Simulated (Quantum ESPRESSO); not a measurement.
# CsPbCl3 (Pm-3m): functionals and potentials for phonons, part 4 of 5

Aim: how far do the phonons of CsPbCl3 (Pm-3m) hang on the functional and the potentials?

Quantum ESPRESSO 7.5; DFT LDA, scalar-relativistic, plane waves, PseudoDojo norm-conserving pseudopotentials.

So far. Step 10 (Zone-centre response, PBE, PseudoDojo NC): The acoustic modes at Γ come out as far as 1.9 cm⁻¹ from zero, where they should vanish, a small numerical error; the Born charges miss their sum rule by 0.36 e, too much: mesh or cutoff is short for the field response. The lowest optical mode is imaginary, 14i cm⁻¹, an instability at this level and on this k mesh.

In doubt: a PseudoDojo file used here is known to give poor structures and forces (steps 12, 13, 14), so the values of those runs are not to be relied on.

## (12) A frozen mode, PBE, PseudoDojo NC

Level of this step: DFT PBE, scalar-relativistic, plane waves, PseudoDojo norm-conserving pseudopotentials (Quantum ESPRESSO).

The atoms are moved along one mode, by 0.015 Å at most in any Cartesian component, and the restoring forces give its frequency without the response code: a check of the response kernel of this functional.

frozen.in

```
&control
   calculation = 'scf'
   prefix = 'x'
   outdir = './tmp'
   pseudo_dir = './pseudo'
   tprnfor = .true.
/
&system
   ibrav = 1
   celldm(1) = 10.84968748
   nat = 5
   ntyp = 3
   ecutwfc = 62.0
   occupations = 'fixed'
   nbnd = 24
/
&electrons
   conv_thr = 1.0d-11
   mixing_beta = 0.7
   electron_maxstep = 100
/
ATOMIC_SPECIES
 Cs    132.9055  Cs.upf
 Pb    207.2000  Pb.upf
 Cl     35.4500  Cl.upf
ATOMIC_POSITIONS crystal
 Cs     0.000015910  -0.000040999   0.000000000
 Pb     0.500131835   0.499661714   0.500000000
 Cl     0.500093900   0.499759179   0.000000000
 Cl    -0.001018085   0.499759179   0.500000000
 Cl     0.500093900   0.002612600   0.500000000
K_POINTS automatic
 4 4 4 0 0 0
```

Command:

```sh
OMP_NUM_THREADS=1 mpirun -n 4 pw.x -nk 4 -in frozen.in > frozen.out
```

Output:

```text
[banners, grids, parts of the stress and lines that vanish by symmetry left out]
[banner, memory and clock lines left out]
Program PWSCF v.7.5

     G-vector sticks info

     bravais-lattice index     =            1
     lattice parameter (alat)  =      10.8497  a.u.
     unit-cell volume          =    1277.1788 (a.u.)^3
     number of atoms/cell      =            5
     number of atomic types    =            3
     number of electrons       =        44.00
     number of Kohn-Sham states=           24
     kinetic-energy cutoff     =      62.0000  Ry
     charge density cutoff     =     248.0000  Ry
     scf convergence threshold =      1.0E-11
     mixing beta               =       0.7000
     number of iterations used =            8  plain     mixing
     Exchange-correlation= PBE
                           (   1   4   3   4   0   0   0)

     celldm(1)=  10.849687  celldm(2)=   0.000000  celldm(3)=   0.000000
     celldm(4)=   0.000000  celldm(5)=   0.000000  celldm(6)=   0.000000

     crystal axes: (cart. coord. in units of alat)
               a(1) = (   1.000000   0.000000   0.000000 )
               a(2) = (   0.000000   1.000000   0.000000 )
               a(3) = (   0.000000   0.000000   1.000000 )

     reciprocal axes: (cart. coord. in units 2 pi/alat)
               b(1) = (  1.000000  0.000000  0.000000 )
               b(2) = (  0.000000  1.000000  0.000000 )
               b(3) = (  0.000000  0.000000  1.000000 )

     PseudoPot. # 1 for Cs read from file:
     ./pseudo/Cs.upf
     Pseudo is Norm-conserving + core correction, Zval =  9.0
     Using radial grid of 2414 points,  8 beta functions with:
                l(1) =   0
                l(2) =   0
                l(3) =   1
                l(4) =   1
                l(5) =   2
                l(6) =   2
                l(7) =   3
                l(8) =   3

     PseudoPot. # 2 for Pb read from file:
     ./pseudo/Pb.upf
     Pseudo is Norm-conserving + core correction, Zval = 14.0
     Using radial grid of 1678 points,  6 beta functions with:
                l(1) =   0
                l(2) =   0
                l(3) =   1
                l(4) =   1
                l(5) =   2
                l(6) =   2

     PseudoPot. # 3 for Cl read from file:
     ./pseudo/Cl.upf
     Pseudo is Norm-conserving + core correction, Zval =  7.0
     Using radial grid of 1028 points,  6 beta functions with:
                l(1) =   0
                l(2) =   0
                l(3) =   1
                l(4) =   1
                l(5) =   2
                l(6) =   2

     atomic species   valence    mass     pseudopotential
     Cs                9.00   132.90550     Cs( 1.00)
     Pb               14.00   207.20000     Pb( 1.00)
     Cl                7.00    35.45000     Cl( 1.00)

      2 Sym. Ops. (no inversion) found

   Cartesian axes

     site n.     atom                  positions (alat units)
         1        Cs     tau(   1) = (   0.0000159  -0.0000410   0.0000000  )
         2        Pb     tau(   2) = (   0.5001318   0.4996617   0.5000000  )
         3        Cl     tau(   3) = (   0.5000939   0.4997592   0.0000000  )
         4        Cl     tau(   4) = (  -0.0010181   0.4997592   0.5000000  )
         5        Cl     tau(   5) = (   0.5000939   0.0026126   0.5000000  )

     number of k points=    30
                       cart. coord. in units 2pi/alat
        k(    1) = (   0.0000000   0.0000000   0.0000000), wk =   0.0312500
        k(    2) = (   0.0000000   0.0000000   0.2500000), wk =   0.0625000
        k(    3) = (   0.0000000   0.0000000  -0.5000000), wk =   0.0312500
        [... further k-points left out ...]

     Dense  grid:    84247 G-vectors     FFT dimensions: (  60,  60,  60)

     Initial potential from superposition of free atoms

     starting charge      43.9597, renormalised to      44.0000
     Starting wfcs are   26 randomized atomic wfcs

     per-process dynamical memory:    93.6 Mb

     Self-consistent Calculation

     iteration #  1     ecut=    62.00 Ry     beta= 0.70
     Davidson diagonalization with overlap
     ethr =  1.00E-02,  avg # of iterations =  2.1

     Threshold (ethr) on eigenvalues was too large:
     Diagonalizing with lowered threshold

     Davidson diagonalization with overlap
     ethr =  5.69E-04,  avg # of iterations =  2.0

     total energy              =    -286.37943112 Ry
     estimated scf accuracy    <       0.23334128 Ry

     iteration #  2     ecut=    62.00 Ry     beta= 0.70
     Davidson diagonalization with overlap
     ethr =  5.30E-04,  avg # of iterations =  2.6

     total energy              =    -286.45359259 Ry
     estimated scf accuracy    <       0.09398187 Ry

     iteration #  3     ecut=    62.00 Ry     beta= 0.70
     Davidson diagonalization with overlap
     ethr =  2.14E-04,  avg # of iterations =  2.0

     total energy              =    -286.47188731 Ry
     estimated scf accuracy    <       0.00081536 Ry

     iteration #  4     ecut=    62.00 Ry     beta= 0.70
     Davidson diagonalization with overlap
     ethr =  1.85E-06,  avg # of iterations =  8.2

     total energy              =    -286.47222414 Ry
     estimated scf accuracy    <       0.00019528 Ry

     iteration #  5     ecut=    62.00 Ry     beta= 0.70
     Davidson diagonalization with overlap
     ethr =  4.44E-07,  avg # of iterations =  3.0

     total energy              =    -286.47225871 Ry
     estimated scf accuracy    <       0.00000929 Ry

     iteration #  6     ecut=    62.00 Ry     beta= 0.70
     Davidson diagonalization with overlap
     ethr =  2.11E-08,  avg # of iterations =  5.9

     total energy              =    -286.47226675 Ry
     estimated scf accuracy    <       0.00000208 Ry

     iteration #  7     ecut=    62.00 Ry     beta= 0.70
     Davidson diagonalization with overlap
     ethr =  4.72E-09,  avg # of iterations =  2.4

     total energy              =    -286.47226690 Ry
     estimated scf accuracy    <       0.00000045 Ry

     iteration #  8     ecut=    62.00 Ry     beta= 0.70
     Davidson diagonalization with overlap
     ethr =  1.02E-09,  avg # of iterations =  3.7

     total energy              =    -286.47226706 Ry
     estimated scf accuracy    <          6.7E-09 Ry

     iteration #  9     ecut=    62.00 Ry     beta= 0.70
     Davidson diagonalization with overlap
     ethr =  1.51E-11,  avg # of iterations =  7.0

     total energy              =    -286.47226707 Ry
     estimated scf accuracy    <          4.4E-09 Ry

     iteration # 10     ecut=    62.00 Ry     beta= 0.70
     Davidson diagonalization with overlap
     ethr =  9.94E-12,  avg # of iterations =  2.0

     total energy              =    -286.47226707 Ry
     estimated scf accuracy    <          2.7E-11 Ry

     iteration # 11     ecut=    62.00 Ry     beta= 0.70
     Davidson diagonalization with overlap
     ethr =  1.00E-13,  avg # of iterations =  6.0

     total energy              =    -286.47226707 Ry
     estimated scf accuracy    <          3.2E-11 Ry

     iteration # 12     ecut=    62.00 Ry     beta= 0.70
     Davidson diagonalization with overlap
     ethr =  1.00E-13,  avg # of iterations =  2.0

     End of self-consistent calculation

          k = 0.0000 0.0000 0.0000 ( 10443 PWs)   bands (ev):

   -17.8641 -13.3260 -13.3258 -13.1714 -13.1714 -13.1714 -11.3513 -10.6771
   -10.6768  -4.6447  -4.6447  -4.6447  -3.3136  -0.8379  -0.8378  -0.8375
     1.0655   1.0656   1.0659   1.1417   1.1418   1.1419   6.8419   7.9267

          k = 0.0000 0.0000 0.2500 ( 10519 PWs)   bands (ev):

   -17.8634 -13.3259 -13.2913 -13.1719 -13.1719 -13.1714 -11.2880 -10.7993
   -10.6763  -4.6420  -4.6378  -4.6377  -3.7686  -0.8018  -0.8016   0.0595
     1.0142   1.0196   1.0232   1.0980   1.0984   1.1845   7.2440   7.8991

     [... levels at further k-points left out ...]

     highest occupied, lowest unoccupied level (ev):     3.1419    5.3642

!    total energy              =    -286.47226707 Ry
     estimated scf accuracy    <          4.8E-13 Ry

     The total energy is the sum of the following terms:
     one-electron contribution =    -106.78614520 Ry
     hartree contribution      =      71.80184058 Ry
     xc contribution           =     -80.70651349 Ry
     ewald contribution        =    -170.78144897 Ry

     convergence has been achieved in  12 iterations

     Forces acting on atoms (cartesian axes, Ry/au):

     atom    1 type  1   force =    -0.00002141    0.00005550    0.00000000
     atom    2 type  2   force =    -0.00027907    0.00071683    0.00000000
     atom    3 type  3   force =    -0.00003376    0.00008691    0.00000000
     atom    4 type  3   force =     0.00036807    0.00008697    0.00000000
     atom    5 type  3   force =    -0.00003383   -0.00094622    0.00000000

     Total force =     0.001282     Total SCF correction =     0.000003

     XML data file, charge density, pseudopotentials, collected wavefunctions
```

It took 2.1 min on 4 MPI ranks of Intel Xeon at 2.50GHz (Skylake/Cascade Lake), shared host; 8.6 min of CPU time.

Numbers from this step:

| Property | Result |
| --- | --- |
| frequency from the forces | 111.5 cm⁻¹ |
| frequency from linear response | 111.3 cm⁻¹ |

The forces give 111.5 cm⁻¹ against 111.3 cm⁻¹ from linear response after the sum rule.

## (13) Check by a frozen phonon, PBE, PseudoDojo NC

The atoms are moved along one mode, by 0.015 Å at most in any Cartesian component, and the restoring forces give its frequency without the response code: a check of the response kernel of this functional.

frozen.in: that of step 12 with these lines changed.

```diff
@@ -26,7 +26,7 @@
 ATOMIC_POSITIONS crystal
- Cs     0.000015910  -0.000040999   0.000000000
- Pb     0.500131835   0.499661714   0.500000000
- Cl     0.500093900   0.499759179   0.000000000
- Cl    -0.001018085   0.499759179   0.500000000
- Cl     0.500093900   0.002612600   0.500000000
+ Cs     0.000176006   0.000005029   0.002612600
+ Pb     0.499955697   0.499998657   0.499341906
+ Cl     0.499827331   0.499995456  -0.000817254
+ Cl    -0.000055176   0.499995456   0.497434639
+ Cl     0.499827331  -0.000001298   0.497434639
 K_POINTS automatic
```

Output:

```text
[banners, grids, parts of the stress and lines that vanish by symmetry left out]
[banner, memory and clock lines left out]
Program PWSCF v.7.5

[...]
kinetic-energy cutoff     =      62.0000  Ry
     charge density cutoff     =     248.0000  Ry
     scf convergence threshold =      1.0E-11
[...]
Exchange-correlation= PBE
                           (   1   4   3   4   0   0   0)
[...]
number of k points=    36
[...]
End of self-consistent calculation
[...]
highest occupied, lowest unoccupied level (ev):     3.1414    5.3637
!    total energy              =    -286.47228558 Ry
[...]
convergence has been achieved in  11 iterations
[...]
atom    1 type  1   force =     0.00000382    0.00000009    0.00005656
     atom    2 type  2   force =    -0.00000168    0.00000005   -0.00002328
     atom    3 type  3   force =    -0.00000101   -0.00000008   -0.00000501
     atom    4 type  3   force =    -0.00000019   -0.00000005   -0.00001409
     atom    5 type  3   force =    -0.00000094   -0.00000001   -0.00001417
     Total force =     0.000065     Total SCF correction =     0.000005

     XML data file, charge density, pseudopotentials, collected wavefunctions
```

Wall time 2.7 min (4 MPI ranks); 11 min of CPU time.

Read from the output:

| Item | Value |
| --- | --- |
| frequency from the forces | -14 cm⁻¹ |
| frequency from linear response | -14.2 cm⁻¹ |

The forces give -14.0 cm⁻¹ against -14.2 cm⁻¹ from linear response after the sum rule.

## (14) The LO-TO splitting (0 0 1)

dynmat.in

```
&input
   fildyn = 'g.dyn'
   asr = 'simple'
   fileig = 'dynmat.eig'
   q(1) = 0.0
   q(2) = 0.0
   q(3) = 1.0
/
```

Command:

```sh
dynmat.x -in dynmat.in > dynmat.out
```

Output:

```text
[banners, grids, parts of the stress and lines that vanish by symmetry left out]
[banner, memory and clock lines left out]
Program DYNMAT v.7.5

     Reading Dynamical Matrix from file g.dyn
     ...Force constants read
     ...epsilon and Z* read

     Polarizability (A^3 units)
     multiply by 0.490947 for Clausius-Mossotti correction
        46.848338    0.000000    0.000000
         0.000000   46.848338    0.000000
         0.000000    0.000000   46.848338

     IR activities are in (D/A)^2/amu units

# mode   [cm-1]    [THz]      IR
    1    -14.20   -0.4257    0.8750
    2    -14.20   -0.4257    0.8750
[...]
14    111.30    3.3368   11.6808
   15    218.47    6.5495   13.1876

[end of the log left out, with the tail of the file of modes that dynmat.x writes under the same name]
```

Wall time 0.71 s (1 thread).

This step gave:

* highest mode moved by the LO-TO term: 218.5 cm⁻¹

Zone-centre frequencies as printed; negative means imaginary. Modes:

```csv
mode,frequency (cm⁻¹)
1,-14.2
2,-14.2
3,0
4,0
5,0
6,18.31
7,23.86
8,23.86
9,23.86
10,52.56
11,52.56
12,57.25
13,111.3
14,111.3
15,218.5
```

The field moves 3 modes; the highest of them now lies at 218 cm⁻¹, where the highest that moved away lay at 111.

## (15) Relaxation, PBEsol, PseudoDojo NC

The potential files change with the level, under the same file names as before.

This step: DFT PBEsol, scalar-relativistic, plane waves, PseudoDojo norm-conserving pseudopotentials (Quantum ESPRESSO 7.5).

relax.in

```
&control
   calculation = 'vc-relax'
   prefix = 'x'
   outdir = './tmp'
   pseudo_dir = './pseudo'
   tprnfor = .true.
   tstress = .true.
   forc_conv_thr = 2.0d-05
   etot_conv_thr = 1.0d-07
   nstep = 40
/
&system
   ibrav = 1
   celldm(1) = 10.44838797
   nat = 5
   ntyp = 3
   ecutwfc = 74
   occupations = 'fixed'
   nbnd = 24
/
&electrons
   conv_thr = 1.0d-11
   mixing_beta = 0.7
   electron_maxstep = 100
/
&ions
/
&cell
   press_conv_thr = 0.2
/
ATOMIC_SPECIES
 Cs    132.9055  Cs.upf
 Pb    207.2000  Pb.upf
 Cl     35.4500  Cl.upf
ATOMIC_POSITIONS crystal
 Cs     0.000000000   0.000000000   0.000000000
 Pb     0.500000000   0.500000000   0.500000000
 Cl     0.500000000   0.500000000   0.000000000
 Cl     0.000000000   0.500000000   0.500000000
 Cl     0.500000000   0.000000000   0.500000000
K_POINTS automatic
 4 4 4 0 0 0
```

Command:

```sh
OMP_NUM_THREADS=1 mpirun -n 4 pw.x -nk 4 -in relax.in > relax.out
```

Output:

```text
[banners, grids, parts of the stress and lines that vanish by symmetry left out]
[banner, memory and clock lines left out]
Program PWSCF v.7.5

[...]
kinetic-energy cutoff     =      74.0000  Ry
     charge density cutoff     =     296.0000  Ry
     scf convergence threshold =      1.0E-11
[...]
energy convergence thresh.=      1.0E-07
     force convergence thresh. =      2.0E-05
     press convergence thresh. =      2.0E-01
     Exchange-correlation= PBESOL
                           (   1   4  10   8   0   0   0)
[...]
48 Sym. Ops., with inversion, found
[...]
number of k points=    10
[...]
End of self-consistent calculation
[...]
highest occupied, lowest unoccupied level (ev):     4.7390    6.3464
!    total energy              =    -285.97502811 Ry
[...]
convergence has been achieved in  10 iterations
[...]
48 Sym. Ops., with inversion, found
[...]
number of k points=    10
[...]
c_bands:  1 eigenvalues not converged
     c_bands:  1 eigenvalues not converged
     c_bands:  1 eigenvalues not converged
[...]
End of self-consistent calculation
[...]
highest occupied, lowest unoccupied level (ev):     3.9186    5.7730
!    total energy              =    -285.97801649 Ry
[...]
convergence has been achieved in  12 iterations
[...]
atom    1 type  1   force =     0.00000000    0.00000000    0.00000000
     atom    2 type  2   force =     0.00000000    0.00000000    0.00000000
     atom    3 type  3   force =     0.00000000    0.00000000    0.00000000
     atom    4 type  3   force =     0.00000000    0.00000000    0.00000000
     atom    5 type  3   force =     0.00000000    0.00000000    0.00000000
     Total force =     0.000000     Total SCF correction =     0.000000
[...]
total   stress  (Ry/bohr**3)                   (kbar)     P=       -0.00
[...]
XML data file, charge density, pseudopotentials, collected wavefunctions
```

Elapsed: 6.1 min, on 4 MPI ranks; 24 min of CPU time.

Step by step:

```csv
step,energy less that of the first step (eV),largest force (eV/Å),pressure (GPa),volume (Å³)
1,0.0000,0.0000,1.50,169.03
2,-0.0111,0.0000,1.26,170.32
3,-0.0212,0.0000,1.00,171.75
4,-0.0323,0.0000,0.64,173.91
5,-0.0402,0.0000,0.14,177.18
6,-0.0406,0.0000,0.01,178.12
7,-0.0406,0.0000,0.00,178.16
8,-0.0407,0.0000,0.00,178.16
```

```csv
"conventional cell, symmetrised",before,after,change
a (Å),5.529,5.627,+1.8 %
b (Å),5.529,5.627,+1.8 %
c (Å),5.529,5.627,+1.8 %
volume (Å³/atom),33.81,35.63,+5.4 %
```

The relaxed structure:

```xyz
5
Lattice="5.6270 0.0000 0.0000 0.0000 5.6270 0.0000 0.0000 0.0000 5.6270" Properties=species:S:1:pos:R:3 pbc="T T T"
Cs    0.0000    0.0000    0.0000
Pb    2.8135    2.8135    2.8135
Cl    2.8135    2.8135    0.0000
Cl    0.0000    2.8135    2.8135
Cl    2.8135    0.0000    2.8135
```

Numbers from this step:

```
volume per atom   : 35.63 Å³
pressure          : 0 GPa
gap on the k-mesh : 1.854 eV
```

The volume changes by +5.4 % from the cell with which this run began.

## (16) Ground state, PBEsol, PseudoDojo NC

scf.in

```
&control
   calculation = 'scf'
   prefix = 'x'
   outdir = './tmp'
   pseudo_dir = './pseudo'
   tprnfor = .true.
   tstress = .true.
/
&system
   ibrav = 1
   celldm(1) = 10.63340366
   nat = 5
   ntyp = 3
   ecutwfc = 62.0
   occupations = 'fixed'
   nbnd = 24
/
&electrons
   conv_thr = 1.0d-12
   mixing_beta = 0.7
   electron_maxstep = 100
/
ATOMIC_SPECIES
 Cs    132.9055  Cs.upf
 Pb    207.2000  Pb.upf
 Cl     35.4500  Cl.upf
ATOMIC_POSITIONS crystal
 Cs     0.000000000   0.000000000   0.000000000
 Pb     0.500000000   0.500000000   0.500000000
 Cl     0.500000000   0.500000000   0.000000000
 Cl     0.000000000   0.500000000   0.500000000
 Cl     0.500000000   0.000000000   0.500000000
K_POINTS automatic
 4 4 4 0 0 0
```

Command:

```sh
OMP_NUM_THREADS=1 mpirun -n 4 pw.x -nk 4 -in scf.in > scf.out
```

Output:

```text
[banners, grids, parts of the stress and lines that vanish by symmetry left out]
[banner, memory and clock lines left out]
Program PWSCF v.7.5

[...]
kinetic-energy cutoff     =      62.0000  Ry
     charge density cutoff     =     248.0000  Ry
     scf convergence threshold =      1.0E-12
[...]
Exchange-correlation= PBESOL
                           (   1   4  10   8   0   0   0)
[...]
48 Sym. Ops., with inversion, found
[...]
number of k points=    10
[...]
End of self-consistent calculation
[...]
highest occupied, lowest unoccupied level (ev):     3.9186    5.7731
!    total energy              =    -285.97796710 Ry
[...]
convergence has been achieved in  12 iterations
[...]
atom    1 type  1   force =     0.00000000    0.00000000    0.00000000
     atom    2 type  2   force =     0.00000000    0.00000000    0.00000000
     atom    3 type  3   force =     0.00000000    0.00000000    0.00000000
     atom    4 type  3   force =     0.00000000    0.00000000    0.00000000
     atom    5 type  3   force =     0.00000000    0.00000000    0.00000000
     Total force =     0.000000     Total SCF correction =     0.000000
[...]
total   stress  (Ry/bohr**3)                   (kbar)     P=       -0.06
[...]
XML data file, charge density, pseudopotentials, collected wavefunctions
```

Run time: 53 s. Hardware: 4 MPI ranks; 3.5 min of CPU time.

This step gave:

```
pressure          : -0.006000 GPa
gap on the k-mesh : 1.855 eV
```

(Continued in part 5 of 5.)

[Host names and launcher messages were left out of these logs when they were recorded.]

[Logs are printed without paths, hosts, clocks, repeated set-up lines and the standing remarks that a program may print on its own settings, such as how far it seeks lower states.]

[Hosts, paths, dates, database ids (printed as entryN), source tags and the programs' standing remarks are cut or masked in the printed files.]
